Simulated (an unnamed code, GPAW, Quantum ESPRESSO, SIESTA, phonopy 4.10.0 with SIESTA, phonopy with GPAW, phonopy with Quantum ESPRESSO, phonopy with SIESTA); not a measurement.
# TiO2 (Rutile): zone-centre modes from displaced atoms, part 2 of 2

Wanted: relaxed cell and Γ modes of TiO2 (Rutile), from more than one program.

Quantum ESPRESSO 7.5; DFT LDA, scalar-relativistic, plane waves, JTH PAW pseudopotentials (first level; the others are named where they enter).

So far, highest optical zone-centre mode (no LO-TO term) (cm⁻¹): step 5 (force constants by phonopy, Quantum ESPRESSO LDA (own cell)) 818; step 8 (from forces to phonons, GPAW LDA (own cell)) 816.

### 11. Displaced cells, SIESTA LDA DZP (own cell)

The input, forces.py:

```python
import os
import numpy as np
from ase.io import read, write
from ase.units import Rydberg
from ase.calculators.siesta import Siesta
from ase.calculators.siesta.parameters import Species
from glob import glob

def calculator(label):
    return Siesta(label='siesta', directory=label, command='mpirun -n 4 siesta < PREFIX.fdf > PREFIX.out', xc='PW92', basis_set='DZP',
                  energy_shift=0.005 * Rydberg, mesh_cutoff=800 * Rydberg, spin='non-polarized', pseudo_path=os.path.abspath('pseudo'), symlink_pseudos=True,
                  species=[Species(symbol=e, basis_set='DZP', pseudopotential=e + '.psml') for e in ['Ti', 'O']],
                  fdf_arguments={'kgrid.MonkhorstPack': ['6 0 0 0.0', '0 6 0 0.0', '0 0 8 0.0'], 'SCF.DM.Tolerance': 1e-6, 'MaxSCFIterations': 200, 'SCF.MustConverge': True,
                                 'ElectronicTemperature': '0.01 eV', 'SCF.Mixer.Weight': 0.2, 'SCF.Mixer.History': 8, 'Diag.ParallelOverK': True,
                                 'Grid.CellSampling': ['0.5 0.5 0.0', '0.5 0.0 0.5', '0.0 0.5 0.5']})

forces = []
for name in sorted(glob('POSCAR-*')):
    atoms = read(name, format='vasp')
    atoms.calc = calculator(name.replace('POSCAR', 'disp'))
    forces.append(atoms.get_forces())
    print(name, 'energy', round(atoms.get_potential_energy(), 6), 'eV  largest force', round(float(abs(forces[-1]).max()), 5), 'eV/A', flush=True)
np.save('forces.npy', np.array(forces))
```

The input, POSCAR:

```
Ti O 
 1.0000000000000000
     4.5567532999999987    0.0000000000000000    0.0000000000000000
     0.0000000000000000    4.5567532999999987    0.0000000000000000
     0.0000000000000000    0.0000000000000000    2.9302229000000004
 Ti  O  
   2   4
Direct
  0.0000000000000000  0.0000000000000000  0.0000000000000000
  0.5000000000000000  0.5000000000000000  0.5000000000000000
  0.3039056000000001  0.3039056000000001  0.0000000000000000
  0.1960944000000000  0.8039056000000000  0.5000000000000000
  0.6960944000000000  0.6960944000000000  0.0000000000000000
  0.8039056000000000  0.1960944000000000  0.5000000000000000
```

The input, displace.py:

```python
import phonopy
from phonopy.interface.calculator import read_crystal_structure, write_supercells_with_displacements

cell, info = read_crystal_structure('POSCAR', interface_mode='vasp')
ph = phonopy.Phonopy(cell, supercell_matrix=[1, 1, 1], primitive_matrix='P')
ph.generate_displacements(distance=0.02)
write_supercells_with_displacements('vasp', ph.supercell, ph.supercells_with_displacements)
ph.save('phonopy_disp.yaml')
print(len(ph.supercells_with_displacements), 'displaced supercells of', len(ph.supercell), 'atoms')
```

On the command line:

```console
> python displace.py
> python forces.py
```

Worked out from the results:

| Quantity | Value |
| --- | --- |
| net force left over, by displaced cell | 6.60e-4, 2.60e-4, 6.10e-4 eV/Å |

The largest force components lie between 0.20 and 0.28 eV/Å.

### 12. Force constants by phonopy, SIESTA LDA DZP (own cell)

The input, phonons.py:

```python
import numpy as np
import phonopy

ph = phonopy.load('phonopy_disp.yaml', produce_fc=False, is_nac=False)
f = np.load('forces.npy')
ph.forces = f - f.mean(axis=1, keepdims=True)
ph.produce_force_constants()
ph.symmetrize_force_constants()
ph.run_qpoints([[0, 0, 0]])
print('THz', np.round(ph.qpoints.frequencies[0], 3))
ph.set_irreps([0, 0, 0], degeneracy_tolerance=0.05)
ph.show_irreps()
```

On the command line:

```console
> python phonons.py
```

Worked out from the results:

```
highest optical zone-centre mode (no LO-TO term) : 821.0 cm⁻¹
lowest optical zone-centre mode                  : 62.85 cm⁻¹
```

No LO-TO term; unit eigenvectors of the mass-weighted matrix. The modes at Γ (shares of kinetic energy by element, %):

```csv
mode,frequency (cm⁻¹),Ti %,O %
1,0.0,60,40
2,0.0,60,40
3,0.0,60,40
4,62.9,40,60
5,63.1,99,1
6,82.8,42,58
7,82.8,42,58
8,110.7,0,100
9,374.7,44,56
10,374.7,44,56
11,382.0,1,99
12,396.8,0,100
13,459.5,0,100
14,459.5,0,100
15,478.1,54,46
16,478.1,54,46
17,616.9,0,100
18,821.0,0,100
```

The highest optical mode goes from 818.1 cm⁻¹ in the first level to 821.0 cm⁻¹, in a cell 0.7 % larger.

### 13. The two compared: Quantum ESPRESSO LDA JTH PAW 50 (own cell) and SIESTA LDA DZP (own cell)

Modes are paired by rank here, not by symmetry.

Numbers from this step:

* root-mean-square difference: 30.3 cm⁻¹
* largest difference: 69.95 cm⁻¹

The 12 of 15 modes that differ most. Frequencies side by side:

```csv
q (reciprocal lattice),mode,Quantum ESPRESSO LDA JTH PAW 50 (own cell) (cm⁻¹),SIESTA LDA DZP (own cell) (cm⁻¹)
0 0 0,4,102.1,62.85
0 0 0,5,133.1,63.11
0 0 0,6,135.4,82.84
0 0 0,7,137.3,82.84
0 0 0,8,137.3,110.7
0 0 0,9,382.1,374.7
0 0 0,10,382.1,374.7
0 0 0,11,392.1,382
0 0 0,12,418.5,396.8
0 0 0,15,486.4,478.1
0 0 0,16,486.4,478.1
0 0 0,17,611.1,616.9
```

The largest difference on the solved modes is 70.0 cm⁻¹, 8.6 % of the first level's highest frequency, between 133 and 63 cm⁻¹ as paired by rank.

### 14. The ladder

Results are set side by side.

Optical modes at the zone centre, no LO-TO term. Levels:

```csv
level,volume (Å³/atom),highest (cm⁻¹),median (cm⁻¹),lowest optical (cm⁻¹),imaginary modes
Quantum ESPRESSO LDA JTH PAW 50 (own cell),10.07,818.1,392.1,102.1,0
GPAW LDA 650 (own cell),10.11,816.4,390.7,97.3,0
SIESTA LDA DZP (own cell),10.14,821,382,62.9,0
```

The highest mode spans 816.4 to 821.0 cm⁻¹ over the rows.

### 15. What came out

```
space group after relaxation                                                : P4_2/mnm
highest and lowest optical mode, Quantum ESPRESSO LDA JTH PAW 50 (own cell) : 818 and 102 cm⁻¹
highest and lowest optical mode, GPAW LDA 650 (own cell)                    : 816 and 97 cm⁻¹
highest and lowest optical mode, SIESTA LDA DZP (own cell)                  : 821 and 63 cm⁻¹
highest optical zone-centre mode (no LO-TO term) (first level)              : 818.1 cm⁻¹
```

What this shows: With Quantum ESPRESSO LDA the optical modes of TiO2 (Rutile) at the zone centre run from 102 to 818 cm⁻¹, so it is stable at Γ. Without the LO-TO term the highest polar mode is the transverse one. Each in its own relaxed cell, GPAW LDA 650 misses Quantum ESPRESSO LDA JTH PAW 50 by 0.50 %, and SIESTA LDA DZP, the farthest, misses it by 3.7 % of its highest frequency (root mean square). GPAW LDA 650 (own cell) and SIESTA LDA DZP (own cell) stand 3.2 % apart by the same measure. Where modes are paired by rank, a crossing of modes can hide larger changes than these shares show. No row of the table has an imaginary mode at the zone centre; other wavevectors were not solved. No LO-TO term was added to the displaced-cell results, so polar modes near Γ lack their splitting. These are harmonic frequencies at zero temperature: anharmonic shifts and linewidths and thermal expansion are left out. The unnamed code's run uses PAW files made for PBE under another functional.

[Host names and launcher messages were left out of these logs when they were recorded.]

[Logs are printed without paths, hosts, clocks, repeated set-up lines and the standing remarks that a program may print on its own settings, such as how far it seeks lower states.]

[Hosts, paths, dates, database ids (printed as entryN), source tags and the programs' standing remarks are cut or masked in the printed files.]
